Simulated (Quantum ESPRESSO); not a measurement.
# Bands by layer and vacuum level of monolayer T-SnSe2, strain +1 %, part 5 of 5

Aim: the bands that angle-resolved photoemission would see on monolayer T-SnSe2, strain +1 %, and the vacuum level. Spin–orbit coupling is left out of the bands unless a step names it.

Quantum ESPRESSO 7.5; DFT, PBEsol, plane waves, ultrasoft GBRV pseudopotentials, scalar-relativistic.

So far, gap on the k-mesh (eV): step 3 (relaxing the atoms) 0.803; step 4 (self-consistent run) 0.805.

## 6. Bands by layer (continued)

A(k,E), top over k along the path and E. Zero: valence-band maximum.

Ten even steps from '_' (0.01 eV⁻¹) to '@' (0.97 eV⁻¹), each cell a mean:
```
++==--::::====----::....::::..::====--------------==++++++++
____..::::----==--::------------::................::..______
______________..----::......::::::::::::::::::::::__________
__________________..::..__..::::..__________________________
______________________::::::________________________________
......::::::------::..______..::::..____________________....
----::::......______..::::::::....::::..__________..::------
________________________....__________::--::::..::::..______
____________________..............______....::::..__________
__......::::..::--==**%%@@%%++============------::......____
**++==----==++##%%####@@@@@@@@**========++++******##********
::----======++====++%%++====**####==::..............::----::
______..----::..--++..______..----++++==--::::::....________
____::--::....====..____________::..::--==++++++++==--..____
------::::--==::__________________::..__________..::--------
##++==------..______________________::::..__________..--++##
..::::::..____________________________..::::::::::::----::..
____________________________________________........________
________________....::::::::::....__________________________
____________..::::..............::::::______________________
________....__________________________......________________
........__________________________________..................
```
Columns: k along the path (Å⁻¹) from 0 to 2.57; rows upwards: E (eV) from -7.29 to 5.50.

A(k,E), middle over k along the path and E. Zero: valence-band maximum.

Values in eV⁻¹, 12 rows by 16 columns, each cell a mean:
```
0.33 0.28 0.31 0.36 0.31 0.31 0.35 0.34 0.38 0.29 0.19 0.18 0.17 0.25 0.36 0.34
0.02 0.03 0.05 0.08 0.21 0.28 0.23 0.25 0.19 0.13 0.11 0.09 0.08 0.06 0.03 0.02
0.02 0.03 0.04 0.06 0.08 0.07 0.11 0.09 0.07 0.04 0.02 0.02 0.02 0.02 0.02 0.02
0.12 0.12 0.11 0.10 0.08 0.10 0.12 0.11 0.10 0.14 0.11 0.04 0.02 0.07 0.12 0.12
0.02 0.02 0.02 0.02 0.02 0.03 0.05 0.04 0.02 0.03 0.07 0.14 0.14 0.10 0.02 0.02
0.11 0.08 0.07 0.09 0.12 0.16 0.26 0.22 0.12 0.09 0.10 0.11 0.11 0.10 0.10 0.11
0.06 0.06 0.08 0.10 0.14 0.21 0.08 0.14 0.21 0.19 0.13 0.08 0.07 0.05 0.05 0.06
0.05 0.10 0.14 0.22 0.18 0.02 0.01 0.02 0.09 0.12 0.15 0.23 0.25 0.26 0.14 0.05
0.33 0.28 0.23 0.10 0.02 0.01 0.01 0.01 0.01 0.08 0.14 0.08 0.04 0.07 0.22 0.33
0.04 0.04 0.03 0.02 0.03 0.03 0.04 0.04 0.03 0.02 0.03 0.08 0.11 0.10 0.07 0.04
0.02 0.02 0.06 0.18 0.21 0.20 0.20 0.20 0.21 0.20 0.10 0.03 0.02 0.02 0.02 0.02
0.22 0.23 0.19 0.07 0.02 0.02 0.01 0.01 0.02 0.03 0.14 0.21 0.21 0.21 0.22 0.21
```
Columns: k along the path (Å⁻¹) from 0 to 2.57; rows upwards: E (eV) from -7.29 to 5.50.

Peaks of A(k,E) at the labelled points: for each region the eleven nearest the zero at most, each over 6 % of that point's highest, and the highest may be left out; weight and spread sum the levels within three half widths or 0.3 eV, so near peaks share levels. Peaks of the spectral function, the first 40 of 58 rows:

```csv
point,weight on,E (eV),A (1/eV),weight near the peak,rms spread of levels (eV)
K,total,-7.17,1.608,1,0
K,total,-3.63,3.528,3,0.189
K,total,-3.29,2.306,3,0.189
K,total,-0.77,3.215,2,0
K,total,1.93,1.626,1,0
K,total,5.39,3.19,2,0
K,top,-7.17,0.198,0.121,0
K,top,-3.63,0.897,0.811,0.196
K,top,-3.27,0.678,0.811,0.196
K,top,-0.77,1.067,0.665,0
K,top,1.93,0.565,0.349,0
K,top,5.39,0.815,0.51,0
K,middle,-7.17,0.535,0.335,0
K,middle,-3.65,0.712,0.472,0.102
K,middle,-0.77,0.298,0.184,0
K,middle,1.93,0.263,0.162,0
K,middle,5.39,0.892,0.56,0
Γ,total,-5.51,1.605,1,0
Γ,total,-0.95,2.273,3,0.226
Γ,total,-0.49,4.086,5,0.327
Γ,total,-0.11,3.948,4,0.202
Γ,total,1.55,1.73,1,0
Γ,total,2.95,1.717,1,0
Γ,total,4.55,3.316,2,0
Γ,top,-5.51,0.426,0.265,0
Γ,top,-0.95,0.695,0.899,0.227
Γ,top,-0.49,1.237,1.573,0.329
Γ,top,-0.11,1.296,1.266,0.202
Γ,top,1.55,0.388,0.219,0
Γ,top,2.95,0.374,0.217,0
Γ,top,4.55,0.568,0.335,0
Γ,middle,-5.51,0.456,0.286,0
Γ,middle,-0.95,0.201,0.294,0.217
Γ,middle,-0.49,0.397,0.413,0.306
Γ,middle,-0.13,0.273,0.329,0.194
Γ,middle,1.55,0.256,0.151,0
Γ,middle,2.95,0.215,0.12,0
Γ,middle,4.55,1.09,0.68,0
M,total,-7.03,1.609,1,0
M,total,-4.37,1.642,1,0
```

States with weight above 0.08 nearest the zero at K of the zone, within the window kept, -7.2 to 5.5 eV (levels that the program groups as degenerate share a row):

```
E (eV)  weight, total  weight, top  weight, middle
 -7.16           1.00         0.12            0.34
 -3.64           2.00         0.49            0.44
 -3.24           1.00         0.32            0.03
 -0.76           2.00         0.67            0.18
  1.93           1.00         0.35            0.16
  5.40           2.00         0.51            0.56
```

States with weight above 0.08 nearest the zero at Γ of the zone, within the window kept, -7.2 to 5.5 eV (levels that the program groups as degenerate share a row):

```
E (eV)  weight, total  weight, top  weight, middle
 -5.51           1.00         0.27            0.29
 -0.98           1.00         0.31            0.08
 -0.50           2.00         0.59            0.21
 -0.10           2.00         0.67            0.12
  1.55           1.00         0.22            0.15
  2.96           1.00         0.22            0.12
  4.56           2.00         0.34            0.68
```

States with weight above 0.08 nearest the zero at M of the zone, within the window kept, -7.2 to 5.5 eV (levels that the program groups as degenerate share a row):

```csv
E (eV),"weight, total","weight, top","weight, middle"
-7.02,1.00,0.16,0.30
-4.37,1.00,0.27,0.15
-2.27,1.00,0.24,0.18
-2.22,1.00,0.29,0.18
-0.62,1.00,0.31,0.11
-0.30,1.00,0.37,0.02
0.81,1.00,0.28,0.19
4.07,1.00,0.26,0.09
```

## 7. Outcome

```yaml
ionisation_potential: 6.11 eV
electron_affinity_kohn_sham: 5.31 eV
```

**Reading.** The valence top of monolayer T-SnSe2, strain +1 % lies 6.11 eV below the vacuum and the lowest empty level 5.31 eV. The gap on the path is indirect, from a point between Γ and M to M. The scalar-relativistic gap is 0.17 eV wider than in the crystal as given, the usual direction, since the bands that disperse along the stacking narrow in few sheets; relaxation of the sheet may add to it. The strain counts from the parent's lattice, not from this functional's own. Spin–orbit coupling is left out, which matters for the heavy atoms here. The affinity uses the Kohn–Sham gap, which is too small, so the true affinity is lower and the true ionisation potential usually higher.

Wall times in the study that this comes from, which may hold more runs than are used here (SnSe2, 3 atoms, cutoff 544.2 eV), on shared hosts:

| program | run | level | k-mesh | hardware | wall time |
| --- | --- | --- | --- | --- | --- |
| Quantum ESPRESSO's pw.x | SCF | PBEsol | 12×12×6 | 4 MPI ranks of Arm Neoverse V2 | 22 s |
| Quantum ESPRESSO's projwfc.x | projections | PBEsol | 12×12×6 | 4 MPI ranks of Arm Neoverse V2 | 1.3 s |
| Quantum ESPRESSO's pw.x | relaxation of atoms | PBEsol+D3(BJ) | 6×6×1 | 4 MPI ranks of Arm Neoverse V2 | 50 s |
| Quantum ESPRESSO's pw.x | SCF | PBEsol | 12×12×1 | 4 MPI ranks of Arm Neoverse V2 | 25 s |
| Quantum ESPRESSO's pp.x and average.x | post-processing | PBEsol | 12×12×1 | 1 thread of Arm Neoverse V2 | 1.9 s |
| Quantum ESPRESSO's pw.x | bands at fixed density | PBEsol | – | 4 MPI ranks of Arm Neoverse V2 | 44 s |

Each time is that of one step. Some steps read the files of earlier runs, which need not all be listed here.

[Logs are printed without paths, hosts, clocks, repeated set-up lines and the standing remarks that a program may print on its own settings, such as how far it seeks lower states.]

[Hosts, paths, dates, database ids (printed as entryN), source tags and the programs' standing remarks are cut or masked in the printed files.]

[Maps of the electrostatic potential energy from the unnamed code leave out the sawtooth potential of an applied field or a dipole correction, so their vacuum need not be flat; work functions include it.]
